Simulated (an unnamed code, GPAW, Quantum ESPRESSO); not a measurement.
# Simulated XPS, UPS and emission spectra of TiS2, part 4 of 9

What would valence photoemission of TiS2 look like, and what sets its shape?

unnamed code, Quantum ESPRESSO 7.5 and GPAW 26.7.0; DFT, PBEsol, plane-wave PAW, default files, scalar-relativistic (the session's first sound run).

So far. Step 2 (The base run): At this lattice the functional leaves a pressure of -3.0 GPa, which narrows the bands against the functional's own equilibrium. At the Fermi level the DOS is 0.27 states/eV a cell, a small value. Step 5 (The same cell in Quantum ESPRESSO): The run ends at a pressure of -3.04 GPa, with forces up to 0.27 eV/Å.

## 6. Quantum ESPRESSO: denser mesh

Level of this step: DFT, PBEsol, plane waves, ultrasoft GBRV pseudopotentials, scalar-relativistic (Quantum ESPRESSO).

The levels for the density of states are solved on the fixed potential, without another SCF cycle.

Input file nscf.in:

```
&control
  calculation = 'nscf'
  prefix = 'pes'
  outdir = './tmp'
  pseudo_dir = './pp'
  verbosity = 'high'
/
&system
  ibrav = 0
  nat = 9
  ntyp = 2
  ecutwfc = 40.0
  ecutrho = 200.0
  occupations = 'smearing'
  nbnd = 58
  smearing = 'fd'
  degauss = 0.00367
/
&electrons
  conv_thr = 5.4e-08
  mixing_beta = 0.5
  electron_maxstep = 120
  diago_full_acc = .true.
/
ATOMIC_SPECIES
Ti 47.8670 ti_pbesol_v1.4.uspp.F.UPF
S 32.0600 s_pbesol_v1.4.uspp.F.UPF
CELL_PARAMETERS angstrom
 3.420530109 0.000000000 0.000000000
 -1.710265054 2.962265969 0.000000000
 0.000000000 0.000000000 20.182872000
ATOMIC_POSITIONS crystal
Ti 0.000000000 0.000000000 0.145561000
Ti 0.000000000 0.000000000 0.854439000
Ti 0.000000000 0.000000000 0.500000000
S 0.666666667 0.333333333 0.429805000
S 0.666666667 0.333333333 0.075568000
S 0.666666667 0.333333333 0.784249000
S 0.333333333 0.666666667 0.215751000
S 0.333333333 0.666666667 0.924432000
S 0.333333333 0.666666667 0.570195000
K_POINTS automatic
18 18 4 0 0 0
```

On the command line:

```sh
OMP_NUM_THREADS=1 mpirun -n 4 pw.x -nk 4 -in nscf.in > nscf.out
```

The log of the run:

```text
[banner, memory and clock lines left out]
Program PWSCF v.7.5 starts

          URL

     Atomic positions and unit cell read from directory:
     ./tmp/pes.save/

     Message from routine setup:
     using ibrav=0 with symmetry is DISCOURAGED, use correct ibrav instead

     G-vector sticks info

     bravais-lattice index     =            0
     lattice parameter (alat)  =       6.4639  a.u.
     unit-cell volume          =    1380.0570 (a.u.)^3
     number of atoms/cell      =            9
     number of atomic types    =            2
     number of electrons       =        72.00
     number of Kohn-Sham states=           58
     kinetic-energy cutoff     =      40.0000  Ry
     charge density cutoff     =     200.0000  Ry
     Exchange-correlation= SLA  PW   PSX  PSC
                           (   1   4  10   8   0   0   0)

     celldm(1)=   6.463865  celldm(2)=   0.000000  celldm(3)=   0.000000
     celldm(4)=   0.000000  celldm(5)=   0.000000  celldm(6)=   0.000000

     crystal axes: (cart. coord. in units of alat)
               a(1) = (   1.000000   0.000000   0.000000 )
               a(2) = (  -0.500000   0.866025   0.000000 )
               a(3) = (   0.000000   0.000000   5.900510 )

     reciprocal axes: (cart. coord. in units 2 pi/alat)
               b(1) = (  1.000000  0.577350 -0.000000 )
               b(2) = (  0.000000  1.154701  0.000000 )
               b(3) = (  0.000000 -0.000000  0.169477 )

     PseudoPot. # 1 for Ti read from file:
     ./pp/ti_pbesol_v1.4.uspp.F.UPF
     Pseudo is Ultrasoft + core correction, Zval = 12.0
     Generated by new atomic code, or converted to UPF format
     Using radial grid of  851 points,  6 beta functions with:
                l(1) =   0
                l(2) =   0
                l(3) =   1
                l(4) =   1
                l(5) =   2
                l(6) =   2
     Q(r) pseudized with  6 coefficients,  rinner =    1.000   1.000   1.000
                                                       1.000   1.000

     PseudoPot. # 2 for S  read from file:
     ./pp/s_pbesol_v1.4.uspp.F.UPF
     Pseudo is Ultrasoft + core correction, Zval =  6.0
     Generated by new atomic code, or converted to UPF format
     Using radial grid of  907 points,  6 beta functions with:
                l(1) =   0
                l(2) =   0
                l(3) =   1
                l(4) =   1
                l(5) =   2
                l(6) =   2
     Q(r) pseudized with  8 coefficients,  rinner =    1.300   1.300   1.300
                                                       1.300   1.300

     atomic species   valence    mass     pseudopotential
     Ti               12.00    47.86700     Ti( 1.00)
     S                 6.00    32.06000     S ( 1.00)

     12 Sym. Ops., with inversion, found

                                    s                        frac. trans.

      isym =  1     identity

 cryst.   s( 1) = (     1          0          0      )
                  (     0          1          0      )
                  (     0          0          1      )

 cart.    s( 1) = (  1.0000000  0.0000000  0.0000000 )
                  (  0.0000000  1.0000000  0.0000000 )
                  (  0.0000000  0.0000000  1.0000000 )

      isym =  2     180 deg rotation - cart. axis [1,0,0]

 cryst.   s( 2) = (     1          0          0      )
                  (    -1         -1          0      )
                  (     0          0         -1      )

 cart.    s( 2) = (  1.0000000 -0.0000000  0.0000000 )
                  (  0.0000000 -1.0000000  0.0000000 )
                  (  0.0000000  0.0000000 -1.0000000 )

      isym =  3     120 deg rotation - cryst. axis [0,0,1]

 cryst.   s( 3) = (     0          1          0      )
                  (    -1         -1          0      )
                  (     0          0          1      )

 cart.    s( 3) = ( -0.5000000 -0.8660254  0.0000000 )
                  (  0.8660254 -0.5000000  0.0000000 )
                  (  0.0000000  0.0000000  1.0000000 )

      isym =  4     120 deg rotation - cryst. axis [0,0,-1]

 cryst.   s( 4) = (    -1         -1          0      )
                  (     1          0          0      )
                  (     0          0          1      )

 cart.    s( 4) = ( -0.5000000  0.8660254  0.0000000 )
                  ( -0.8660254 -0.5000000  0.0000000 )
                  (  0.0000000  0.0000000  1.0000000 )

      isym =  5     180 deg rotation - cryst. axis [0,1,0]

 cryst.   s( 5) = (    -1         -1          0      )
[...]
cart.    s( 5) = ( -0.5000000 -0.8660254  0.0000000 )
[...]
isym =  6     180 deg rotation - cryst. axis [1,1,0]

 cryst.   s( 6) = (     0          1          0      )
[...]
cart.    s( 6) = ( -0.5000000  0.8660254  0.0000000 )
[...]
isym =  7     inversion

 cryst.   s( 7) = (    -1          0          0      )
[...]
cart.    s( 7) = ( -1.0000000 -0.0000000  0.0000000 )
[...]
isym =  8     inv. 180 deg rotation - cart. axis [1,0,0]

 cryst.   s( 8) = (    -1          0          0      )
[...]
cart.    s( 8) = ( -1.0000000  0.0000000  0.0000000 )
[...]
isym =  9     inv. 120 deg rotation - cryst. axis [0,0,1]

 cryst.   s( 9) = (     0         -1          0      )
[...]
cart.    s( 9) = (  0.5000000  0.8660254  0.0000000 )
[...]
isym = 10     inv. 120 deg rotation - cryst. axis [0,0,-1]

 cryst.   s(10) = (     1          1          0      )
[...]
cart.    s(10) = (  0.5000000 -0.8660254  0.0000000 )
[...]
isym = 11     inv. 180 deg rotation - cryst. axis [0,1,0]

 cryst.   s(11) = (     1          1          0      )
                  (     0         -1          0      )
                  (     0          0          1      )

 cart.    s(11) = (  0.5000000  0.8660254  0.0000000 )
                  (  0.8660254 -0.5000000  0.0000000 )
                  (  0.0000000  0.0000000  1.0000000 )

      isym = 12     inv. 180 deg rotation - cryst. axis [1,1,0]

 cryst.   s(12) = (     0         -1          0      )
                  (    -1          0          0      )
                  (     0          0          1      )

 cart.    s(12) = (  0.5000000 -0.8660254  0.0000000 )
                  ( -0.8660254 -0.5000000  0.0000000 )
                  (  0.0000000  0.0000000  1.0000000 )

   Cartesian axes

     site n.     atom                  positions (alat units)
         1        Ti     tau(   1) = (   0.0000000   0.0000000   0.8588841  )
[...]
Computing kpt #:    34  of    35 on this pool

     Computing kpt #:    35  of    35 on this pool

     ethr =  7.50E-11,  avg # of iterations = 71.5

     End of band structure calculation

          k = 0.0000 0.0000 0.0000 (  5957 PWs)   bands (ev):

   -51.8558 -51.8374 -51.8374 -28.1930 -28.1742 -28.1742 -28.1395 -28.1395
   -28.1233 -28.1233 -28.1233 -28.1233  -8.0039  -7.9142  -7.8675  -6.7815
    -6.6753  -6.5795   0.6471   1.0183   1.2747   2.8073   2.8073   2.8217
     2.8217   2.8228   2.8228   3.7814   4.1547   4.8360   5.5715   5.5715
     5.6096   5.6096   5.6292   5.6292   6.0135   6.0135   6.0202   6.0202
     6.0263   6.0263   6.5379   6.7364   6.9034   9.1845   9.1845   9.2311
     9.2311   9.2891   9.2891  11.2691  11.5716  11.7351  11.8499  12.1439
    12.7124  13.8902

     occupation numbers
     1.0000   1.0000   1.0000   1.0000   1.0000   1.0000   1.0000   1.0000
     1.0000   1.0000   1.0000   1.0000   1.0000   1.0000   1.0000   1.0000
     1.0000   1.0000   1.0000   1.0000   1.0000   1.0000   1.0000   1.0000
     1.0000   1.0000   1.0000   1.0000   1.0000   1.0000   0.3941   0.3941
     0.2325   0.2325   0.1700   0.1700   0.0001   0.0001   0.0001   0.0001
     0.0001   0.0001   0.0000   0.0000   0.0000   0.0000   0.0000   0.0000
     0.0000   0.0000   0.0000   0.0000   0.0000   0.0000   0.0000   0.0000
     0.0000   0.0000

          k = 0.0000 0.0000 0.0424 (  5981 PWs)   bands (ev):

   -51.8558 -51.8374 -51.8374 -28.1930 -28.1742 -28.1742 -28.1395 -28.1395
   -28.1233 -28.1233 -28.1233 -28.1233  -8.0037  -7.9149  -7.8669  -6.7823
[...]
12.9135  13.6583

     occupation numbers
[...]
0.0000   0.0000

          k = 0.0000 0.0000-0.0847 (  5968 PWs)   bands (ev):

[...]
13.2705  13.2944

     occupation numbers
[...]
0.0000   0.0000

          k = 0.0000 0.0642 0.0000 (  5945 PWs)   bands (ev):

[...]
12.8683  13.9941

     occupation numbers
[...]
0.0000   0.0000

          k = 0.0000 0.0642 0.0424 (  5958 PWs)   bands (ev):

[...]
13.0632  13.7564

     occupation numbers
[...]
0.0000   0.0000

          k = 0.0000 0.0642-0.0847 (  5968 PWs)   bands (ev):

[...]
13.3648  13.4459

     occupation numbers
[...]
0.0000   0.0000

          k = 0.0000 0.1283 0.0000 (  5939 PWs)   bands (ev):

[...]
13.2713  14.2028

     occupation numbers
[...]
0.0000   0.0000

          k = 0.0000 0.1283 0.0424 (  5936 PWs)   bands (ev):

[...]
occupation numbers
[...]
k = 0.0000 0.1283-0.0847 (  5944 PWs)   bands (ev):

[...]
occupation numbers
[...]
k = 0.0000 0.1925 0.0000 (  5925 PWs)   bands (ev):

[...]
occupation numbers
[...]
k = 0.0000 0.1925 0.0424 (  5934 PWs)   bands (ev):

[...]
occupation numbers
[...]
k = 0.0000 0.1925-0.0847 (  5934 PWs)   bands (ev):

[...]
occupation numbers
[...]
k = 0.0000 0.2566 0.0000 (  5929 PWs)   bands (ev):

[...]
occupation numbers
[...]
k = 0.0000 0.2566 0.0424 (  5916 PWs)   bands (ev):

[...]
occupation numbers
[...]
k = 0.0000 0.2566-0.0847 (  5922 PWs)   bands (ev):

[...]
occupation numbers
[...]
k = 0.0000 0.3208 0.0000 (  5925 PWs)   bands (ev):

[...]
occupation numbers
[...]
k = 0.0000 0.3208 0.0424 (  5915 PWs)   bands (ev):

[...]
k = 0.0000 0.3208-0.0847 (  5908 PWs)   bands (ev):

[...]
k = 0.0000 0.3849 0.0000 (  5895 PWs)   bands (ev):

[...]
k = 0.0000 0.3849 0.0424 (  5888 PWs)   bands (ev):

[...]
k = 0.0000 0.3849-0.0847 (  5920 PWs)   bands (ev):

[...]
k = 0.0000 0.4491 0.0000 (  5886 PWs)   bands (ev):

[...]
k = 0.0000 0.4491 0.0424 (  5882 PWs)   bands (ev):

[...]
k = 0.0000 0.4491-0.0847 (  5884 PWs)   bands (ev):

[...]
k = 0.0000 0.5132-0.0847 (  5848 PWs)   bands (ev):

[...]
k = 0.0000-0.5774 0.0000 (  5862 PWs)   bands (ev):

[...]
k = 0.0000-0.5774 0.0424 (  5846 PWs)   bands (ev):

[...]
k = 0.0000-0.5774-0.0847 (  5828 PWs)   bands (ev):

[...]
k = 0.0556 0.0962-0.0847 (  5954 PWs)   bands (ev):

[...]
k = 0.0556 0.1604-0.0847 (  5934 PWs)   bands (ev):

[...]
k = 0.0556 0.2245-0.0847 (  5928 PWs)   bands (ev):

[...]
k = 0.0556 0.2887-0.0847 (  5926 PWs)   bands (ev):

[...]
k = 0.0556 0.3528-0.0847 (  5912 PWs)   bands (ev):

[...]
k = 0.0556 0.4170-0.0847 (  5878 PWs)   bands (ev):

[...]
k = 0.0556 0.4811-0.0847 (  5864 PWs)   bands (ev):

[...]
k = 0.0556 0.5453-0.0847 (  5842 PWs)   bands (ev):

[...]
7.0657   7.0685   7.4041   7.4074   7.4309   9.
[... cut ...]
  0.0078   0.0019   0.0000
[...]
k = 0.1111 0.1925-0.0847 (  5940 PWs)   bands (ev):

[...]
k = 0.1111 0.2566-0.0847 (  5912 PWs)   bands (ev):

[...]
k = 0.1111 0.3208 0.0000 (  5908 PWs)   bands (ev):

[...]
k = 0.1111 0.3208 0.0424 (  5919 PWs)   bands (ev):

[...]
k = 0.1111 0.3208-0.0847 (  5918 PWs)   bands (ev):

[...]
k = 0.1111 0.3849 0.0000 (  5893 PWs)   bands (ev):

[...]
occupation numbers
[...]
k = 0.1111 0.3849 0.0424 (  5894 PWs)   bands (ev):

[...]
occupation numbers
[...]
k = 0.1111 0.3849-0.0847 (  5892 PWs)   bands (ev):

[...]
occupation numbers
[...]
k = 0.1111 0.4491 0.0000 (  5879 PWs)   bands (ev):

[...]
occupation numbers
[...]
0.0000   0.0000

          k = 0.1111 0.4491 0.0424 (  5877 PWs)   bands (ev):

[...]
13.4020  13.5917

     occupation numbers
[...]
0.0000   0.0000

          k = 0.1111 0.4491-0.0847 (  5872 PWs)   bands (ev):

[...]
13.4241  13.6186

     occupation numbers
[...]
0.0000   0.0000

          k = 0.1111 0.5132 0.0000 (  5863 PWs)   bands (ev):

[...]
13.0063  13.7099

     occupation numbers
[...]
0.0000   0.0000

          k = 0.1111 0.5132 0.0424 (  5864 PWs)   bands (ev):

[...]
-6.2542  -6.2370   0.5567   0.6015   0.6091   1.3813   1.5323   1.6291
     2.6416   2.7367   2.7753   2.8146   2.8417   2.8679   3.4628   3.5584
     3.5974   3.6362   3.7375   3.9285   5.9984   6.0714   6.1433   7.0653
     7.0766   7.0973   7.3511   7.3592   7.3962   8.8024   8.8374   8.8837
     9.3745   9.4901   9.6034  11.8545  12.0594  12.4036  12.5932  12.8015
    13.0836  13.6598

     occupation numbers
     1.0000   1.0000   1.0000   1.0000   1.0000   1.0000   1.0000   1.0000
     1.0000   1.0000   1.0000   1.0000   1.0000   1.0000   1.0000   1.0000
     1.0000   1.0000   1.0000   1.0000   1.0000   1.0000   1.0000   1.0000
     1.0000   1.0000   1.0000
```

Numbers from this step:

```yaml
fermi_energy: 5.550 eV
```

(Continued in part 5 of 9.)

[Logs are printed without paths, hosts, clocks, repeated set-up lines and the standing remarks that a program may print on its own settings, such as how far it seeks lower states.]

[Hosts, paths, dates, database ids (printed as entryN), source tags and the programs' standing remarks are cut or masked in the printed files.]

[Maps of the electrostatic potential energy from the unnamed code leave out the sawtooth potential of an applied field or a dipole correction, so their vacuum need not be flat; work functions include it.]

[Peak lists hold at most the 14 tallest peaks of each spectrum; further lines can be left out.]
